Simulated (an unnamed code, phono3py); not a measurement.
# AlAs (F-43m): thermal conductivity with phono3py, part 4 of 5

The second- and third-order constants of AlAs come from an earlier supercell run; what does phono3py make of them?

What experiment has found for this phase:
- thermal conductivity 98 W/m/K near room temperature (given in “Combining the AFLOW GIBBS and Elastic Libraries to efficiently and robustly screen thermo-mechanical properties of solids”, 2017, arXiv:1611.05714)

phono3py 4.10.0; DFT LDA, scalar-relativistic, plane waves, PAW; phono3py on the unnamed code's force constants.

So far, κ at 300 K (W/m/K): step 2 (relaxation-time solution) 76.5; step 14 (q-mesh of the transport sums 13×13×13, solver LBTE) 76.0; step 15 (solver RTA with coherences (SMM19)) 76.9; step 16 (delta function Gaussian, sigma 0.03 THz) 76.6; step 17 (delta function Gaussian, sigma 0.4 THz) 67.0.

### Step 18. Two-phonon phase space, third order supercell 3×3×3, supercell 6×6×6

The two-phonon density of states counts the channels open to a mode, without matrix elements.

Contents of phono3py.yaml:

```yaml
phono3py:
  version: "4.10.0"
  frequency_unit_conversion_factor: 15.633302
  symmetry_tolerance: 1.00000e-05

physical_unit:
  atomic_mass: "AMU"
  length: "angstrom"

space_group:
  type: "F-43m"
  number: 216
  Hall_symbol: "F -4 2 3"

primitive_matrix:
- [  1.000000000000000,  0.000000000000000,  0.000000000000000 ]
- [  0.000000000000000,  1.000000000000000,  0.000000000000000 ]
- [  0.000000000000000,  0.000000000000000,  1.000000000000000 ]

supercell_matrix:
- [   3,   0,   0 ]
- [   0,   3,   0 ]
- [   0,   0,   3 ]

# [primitive_cell block left out]
unit_cell:
  lattice:
  - [     0.000000000000000,     2.814544499800000,     2.814544499800000 ] # a
  - [     2.814544499800000,     0.000000000000000,     2.814544499800000 ] # b
  - [     2.814544499800000,     2.814544499800000,     0.000000000000000 ] # c
  points:
  - symbol: Al # 1
    coordinates: [  0.000000000000000,  0.000000000000000,  0.000000000000000 ]
    mass: 26.981538
    reduced_to: 1
  - symbol: As # 2
    coordinates: [  0.250000000000000,  0.250000000000000,  0.250000000000000 ]
    mass: 74.921595
    reduced_to: 2

# [supercell block left out]
phonon_supercell_matrix:
- [   6,   0,   0 ]
- [   0,   6,   0 ]
- [   0,   0,   6 ]

# [phonon_primitive_cell block left out]
# [phonon_supercell block left out]
nac:
  born_effective_charge:
  - # 1 (Al)
    - [  2.148061507413876,  0.000000000000000,  0.000000000000000 ]
    - [  0.000000000000000,  2.148061507413876,  0.000000000000000 ]
    - [  0.000000000000000,  0.000000000000000,  2.148061507413876 ]
  - # 2 (As)
    - [ -2.148061507413876,  0.000000000000000,  0.000000000000000 ]
    - [  0.000000000000000, -2.148061507413876,  0.000000000000000 ]
    - [  0.000000000000000,  0.000000000000000, -2.148061507413876 ]
  dielectric_constant:
    - [  9.442739924587883,  0.000000000000000,  0.000000000000000 ]
    - [  0.000000000000000,  9.442739924587887,  0.000000000000000 ]
    - [  0.000000000000000,  0.000000000000000,  9.442739924587887 ]
  unit_conversion_factor: 14.399645
```

The run is started by

```bash
phono3py phono3py.yaml --mesh 23 23 23 --jdos --gp 0 --num-freq-points 80
```

Output:

```text
[banner, memory and clock lines left out]
Rust backend (phonors) using rayon (4 threads).
Running in phono3py.load mode.
Spglib version 2.8.0
----------------------------- General settings -----------------------------
Run mode: jdos
HDF5 data compression filter: gzip
Crystal structure was read from "phono3py.yaml".
Supercell (dim): [3 3 3]
Phonon supercell (dim-fc2): [6 6 6]
Primitive matrix:
  [1. 0. 0.]
  [0. 1. 0.]
  [0. 0. 1.]
Spacegroup: F-43m (216)
Use -v option to watch primitive cell, unit cell, and supercell structures.
NAC parameters were read from "phono3py.yaml".
fc3 was read from "fc3.hdf5".
fc2 was read from "fc2.hdf5".
----------------------------- Force constants ------------------------------
Max drift of fc3: 0.00000000 (zzz) 0.00000000 (zzz) 0.00000000 (zzz)
Max drift of fc2: -0.00000000 (zz) -0.00000000 (zz)
--------------------------- Calculation settings ---------------------------
Non-analytical term correction (NAC): True
NAC unit conversion factor:  14.39964
BZ integration: Tetrahedron-method
Cutoff frequency: 0.01
Number of frequency sampling points: 80
Mesh sampling: [ 23 23 23 ]
Generating grid system ... [ 23 23 23 ]
  PRB 50, 13035(R) (1994), PRB 55, 10355 (1997)
  G-cutoff distance: 1.17, Number of G-points: 307, Lambda: 0.37
--------------------------------- Joint DOS ---------------------------------
Running harmonic phonon calculations...
======================= Grid point 0 (1/1) =======================
q-point: ( 0.00  0.00  0.00)
Number of triplets: 364
Frequency
   0.000
   0.000
   0.000
  10.751
  10.751
  10.751
Tetrahedron method is used.
Calculations at 80 frequency points are divided into 8 batches.
1/8: [ 1  2  3  4  5  6  7  8  9 10]
2/8: [11 12 13 14 15 16 17 18 19 20]
3/8: [21 22 23 24 25 26 27 28 29 30]
4/8: [31 32 33 34 35 36 37 38 39 40]
5/8: [41 42 43 44 45 46 47 48 49 50]
6/8: [51 52 53 54 55 56 57 58 59 60]
7/8: [61 62 63 64 65 66 67 68 69 70]
8/8: [71 72 73 74 75 76 77 78 79 80]
JDOS is written into "jdos-m232323-g0.dat".
```

It took 1.8 s on 4 threads of Arm Neoverse V2, shared host; peak memory 0.29 GiB; 2.4 s of CPU time.

The joint density of states at Gamma has structure finer than the step of the table below, so its rows give means over 1 THz, whole bins alone (the curve runs from 0 to 23.8 THz). Peaks (THz: height): absorption class 0.6: 7.96, 1.8: 2.60, 4.2: 4.55, 7.2: 5.79; decay class 8.4: 2.03, 13.3: 6.12, 16.0: 6.71, 20.8: 6.58.

Joint density of states at Gamma against frequency; means over each step:

| frequency (THz) | absorption class (1/THz) | decay class (1/THz) |
| --- | --- | --- |
| 1 | 4.33 | 0.0118 |
| 2 | 2.13 | 0.0547 |
| 3 | 1.72 | 0.148 |
| 4 | 2.33 | 0.474 |
| 5 | 2.58 | 1.01 |
| 6 | 2.39 | 1.55 |
| 7 | 4.96 | 1.44 |
| 8 | 4.01 | 1.39 |
| 9 | 1.58 | 1.65 |
| 10 | 0.361 | 0.660 |
| 11 | 0.0584 | 0.324 |
| 12 | 0 | 1.37 |
| 13 | 0 | 5.53 |
| 14 | 0 | 4.81 |
| 15 | 0 | 1.68 |
| 16 | 0 | 3.99 |
| 17 | 0 | 0.967 |
| 18 | 0 | 0.0566 |
| 19 | 0 | 0 |
| 20 | 0 | 2.68 |
| 21 | 0 | 4.59 |
| 22 | 0 | 1.46 |
| 23 | 0 | 0.275 |

### Step 19. Without the dipole term, third order supercell 3×3×3, supercell 6×6×6

Dropping the dipole term tests how much its part of the interpolation matters for κ.

phono3py.yaml is that of step 18.

The run is started by

```bash
phono3py phono3py.yaml --mesh 19 19 19 --br --isotope --nonac --ts 100 300 600
```

Output:

```text
Rust backend (phonors) using rayon (4 threads).
Running in phono3py.load mode.
Spglib version 2.8.0
----------------------------- General settings -----------------------------
Run mode: conductivity-RTA
HDF5 data compression filter: gzip
Crystal structure was read from "phono3py.yaml".
Supercell (dim): [3 3 3]
Phonon supercell (dim-fc2): [6 6 6]
Primitive matrix:
  [1. 0. 0.]
  [0. 1. 0.]
  [0. 0. 1.]
Spacegroup: F-43m (216)
Use -v option to watch primitive cell, unit cell, and supercell structures.
fc3 was read from "fc3.hdf5".
fc2 was read from "fc2.hdf5".
----------------------------- Force constants ------------------------------
Max drift of fc3: 0.00000000 (zzz) 0.00000000 (zzz) 0.00000000 (zzz)
Max drift of fc2: -0.00000000 (zz) -0.00000000 (zz)
--------------------------- Calculation settings ---------------------------
BZ integration: Tetrahedron-method
Temperature:  100.0  300.0  600.0
Cutoff frequency: 0.01
Mesh sampling: [ 19 19 19 ]
Generating grid system ... [ 19 19 19 ]
fc3-r2q-transformation over three atoms: True
--------------------------- Phonon calculations ----------------------------
Running harmonic phonon calculations...
-------------------- Lattice thermal conductivity (RTA) --------------------
Running heat capacity calculations...
Running velocity calculations...
Running isotope scattering calculations with tetrahedron method...
======================= Grid point 0 (1/220) =======================
q-point: ( 0.00  0.00  0.00)
Boundary mean free path (millimeter): 1000.000
Mass variance parameters: 0.00e+00 0.00e+00
Number of triplets: 220
Frequency     group velocity (x, y, z)     |gv|
   0.000   (   0.000    0.000    0.000)    0.000
   0.000   (   0.000    0.000    0.000)    0.000
   0.000   (   0.000    0.000    0.000)    0.000
  10.751   (   0.000    0.000    0.000)    0.000
  10.751   (  -0.000    0.000    0.000)    0.000
  10.751   (   0.000    0.000   -0.000)    0.000
======================= Grid point 1 (2/220) =======================
q-point: ( 0.05  0.00  0.00)
Boundary mean free path (millimeter): 1000.000
Mass variance parameters: 0.00e+00 0.00e+00
Number of triplets: 670
Frequency     group velocity (x, y, z)     |gv|
   0.471   ( -16.520   16.520   16.520)   28.613
   0.471   ( -16.520   16.520   16.520)   28.613
   1.005   ( -35.554   35.554   35.554)   61.582
  10.734   (   1.204   -1.204   -1.204)    2.086
  10.734   (   1.204   -1.204   -1.204)    2.086
  10.938   ( -12.272   12.272   12.272)   21.256
[217 grid points left out]
======================= Grid point 1647 (220/220) =======================
q-point: (-0.26  0.47  0.21)
Boundary mean free path (millimeter): 1000.000
Mass variance parameters: 0.00e+00 0.00e+00
Number of triplets: 1810
Frequency     group velocity (x, y, z)     |gv|
   3.639   (   9.496    4.300   -0.000)   10.424
   3.950   (  -4.862    1.306    0.000)    5.035
   5.816   (   0.407   -2.206    0.000)    2.244
  10.026   (   5.018   -0.154   -0.000)    5.021
  10.120   (  -3.332    5.548   -0.000)    6.472
  10.260   (  -4.131   -8.648    0.000)    9.584
=================== End of collection of collisions ===================
----------- Thermal conductivity (W/m-k) with tetrahedron method -----------
#  T(K)        xx         yy         zz         yz         xz         xy
  100.0     312.714    312.714    312.714     -0.000     -0.000      0.000
  300.0      78.567     78.567     78.567     -0.000     -0.000      0.000
  600.0      38.322     38.322     38.322     -0.000     -0.000      0.000

Thermal conductivity related properties were written into
"kappa-m191919.hdf5".
Summary of calculation was written in "phono3py.yaml".
```

Run time: 39 s. Hardware: 4 threads; peak memory 0.29 GiB.

Numbers from this step:

| Property | Result |
| --- | --- |
| κ at 300 K | 78.57 W/m/K |
| κ xx, yy, zz at 300 K | 78.57, 78.57, 78.57 W/m/K |

W/m/K. Kappa, by row:

| T (K) | xx | yy | zz | yz | xz | xy |
| --- | --- | --- | --- | --- | --- | --- |
| 100 | 312.7 | 312.7 | 312.7 | 0 | 0 | 0 |
| 300 | 78.57 | 78.57 | 78.57 | 0 | 0 | 0 |
| 600 | 38.32 | 38.32 | 38.32 | 0 | 0 | 0 |

κ at 300 K goes from 76.5 to 78.6 W/(m K). Only the interpolation between the solved wavevectors changes, and the fewer these are, the more it matters.

### Step 20. A changed mass, third order supercell 3×3×3, supercell 6×6×6

Changing one mass at fixed force constants separates the effect of mass from that of bonding.

phono3py.yaml is that of step 19.

The run is started by

```bash
phono3py phono3py.yaml --mesh 19 19 19 --br --mass 13.491 74.922 --ts 100 300 600
```

Output:

```text
[banner, memory and clock lines left out]
Rust backend (phonors) using rayon (4 threads).
Running in phono3py.load mode.
Spglib version 2.8.0
----------------------------- General settings -----------------------------
Run mode: conductivity-RTA
HDF5 data compression filter: gzip
Crystal structure was read from "phono3py.yaml".
Supercell (dim): [3 3 3]
Phonon supercell (dim-fc2): [6 6 6]
Primitive matrix:
  [1. 0. 0.]
  [0. 1. 0.]
  [0. 0. 1.]
Spacegroup: F-43m (216)
Use -v option to watch primitive cell, unit cell, and supercell structures.
NAC parameters were read from "phono3py.yaml".
fc3 was read from "fc3.hdf5".
fc2 was read from "fc2.hdf5".
----------------------------- Force constants ------------------------------
Max drift of fc3: 0.00000000 (zzz) 0.00000000 (zzz) 0.00000000 (zzz)
Max drift of fc2: -0.00000000 (zz) -0.00000000 (zz)
--------------------------- Calculation settings ---------------------------
Non-analytical term correction (NAC): True
NAC unit conversion factor:  14.39964
BZ integration: Tetrahedron-method
Temperature:  100.0  300.0  600.0
Cutoff frequency: 0.01
Mesh sampling: [ 19 19 19 ]
Generating grid system ... [ 19 19 19 ]
fc3-r2q-transformation over three atoms: True
--------------------------- Phonon calculations ----------------------------
  PRB 50, 13035(R) (1994), PRB 55, 10355 (1997)
  G-cutoff distance: 1.17, Number of G-points: 307, Lambda: 0.37
Running harmonic phonon calculations...
-------------------- Lattice thermal conductivity (RTA) --------------------
Running heat capacity calculations...
Running velocity calculations...
======================= Grid point 0 (1/220) =======================
q-point: ( 0.00  0.00  0.00)
Boundary mean free path (millimeter): 1000.000
Number of triplets: 220
Frequency     group velocity (x, y, z)     |gv|
   0.000   (   0.000    0.000    0.000)    0.000
   0.000   (   0.000    0.000    0.000)    0.000
   0.000   (   0.000    0.000    0.000)    0.000
  14.162   (  -0.000    0.000    0.000)    0.000
  14.162   (   0.000    0.000   -0.000)    0.000
  14.162   (   0.000    0.000    0.000)    0.000
======================= Grid point 1 (2/220) =======================
q-point: ( 0.05  0.00  0.00)
Boundary mean free path (millimeter): 1000.000
Number of triplets: 670
Frequency     group velocity (x, y, z)     |gv|
   0.503   ( -17.678   17.678   17.678)   30.620
   0.503   ( -17.678   17.678   17.678)   30.620
   1.100   ( -38.539   38.539   38.539)   66.751
  14.138   (   1.660   -1.660   -1.660)    2.875
  14.138   (   1.660   -1.660   -1.660)    2.875
  15.598   (  -0.694    0.694    0.694)    1.202
[217 grid points left out]
======================= Grid point 1647 (220/220) =======================
q-point: (-0.26  0.47  0.21)
Boundary mean free path (millimeter): 1000.000
Number of triplets: 1810
Frequency     group velocity (x, y, z)     |gv|
   3.919   (  13.153    5.425   -0.000)   14.227
   4.190   (  -7.982    0.459    0.000)    7.995
   5.821   (   0.124   -2.267    0.000)    2.270
  13.152   (  -0.803    0.073    0.000)    0.807
  13.714   (  -0.258    7.356   -0.000)    7.360
  14.323   (  -2.101  -11.886    0.000)   12.071
=================== End of collection of collisions ===================
----------- Thermal conductivity (W/m-k) with tetrahedron method -----------
#  T(K)        xx         yy         zz         yz         xz         xy
  100.0     390.605    390.605    390.605     -0.000      0.000      0.000
  300.0     108.013    108.013    108.013     -0.000      0.000      0.000
  600.0      53.293     53.293     53.293     -0.000      0.000      0.000

Thermal conductivity related properties were written into
"kappa-m191919.hdf5".
Summary of calculation was written in "phono3py.yaml".
```

It took 34 s on 4 threads; peak memory 0.29 GiB; 2.2 min of CPU time.

This step gave:

| Property | Result |
| --- | --- |
| κ at 300 K | 108 W/m/K |
| κ xx, yy, zz at 300 K | 108, 108, 108 W/m/K |

W/m/K. Kappa, by row:

| T (K) | xx | yy | zz | yz | xz | xy |
| --- | --- | --- | --- | --- | --- | --- |
| 100 | 390.6 | 390.6 | 390.6 | 0 | 0 | 0 |
| 300 | 108 | 108 | 108 | 0 | 0 | 0 |
| 600 | 53.29 | 53.29 | 53.29 | 0 | 0 | 0 |

Without isotope scattering in either run, κ at 300 K goes from 76.5 to 108 W/(m K).

(Part 4 of 5 ends here.)

[Logs are printed without paths, hosts, clocks, repeated set-up lines and the standing remarks that a program may print on its own settings, such as how far it seeks lower states.]

[Hosts, paths, dates, database ids (printed as entryN), source tags and the programs' standing remarks are cut or masked in the printed files.]

[A step with changed settings may run another functional than the one named; its input shows which.]

[Pressures of single members of a volume series are the stress at the run's cutoff; with an incomplete basis they can lie off −dE/dV of the same runs, and they are not shown converged.]
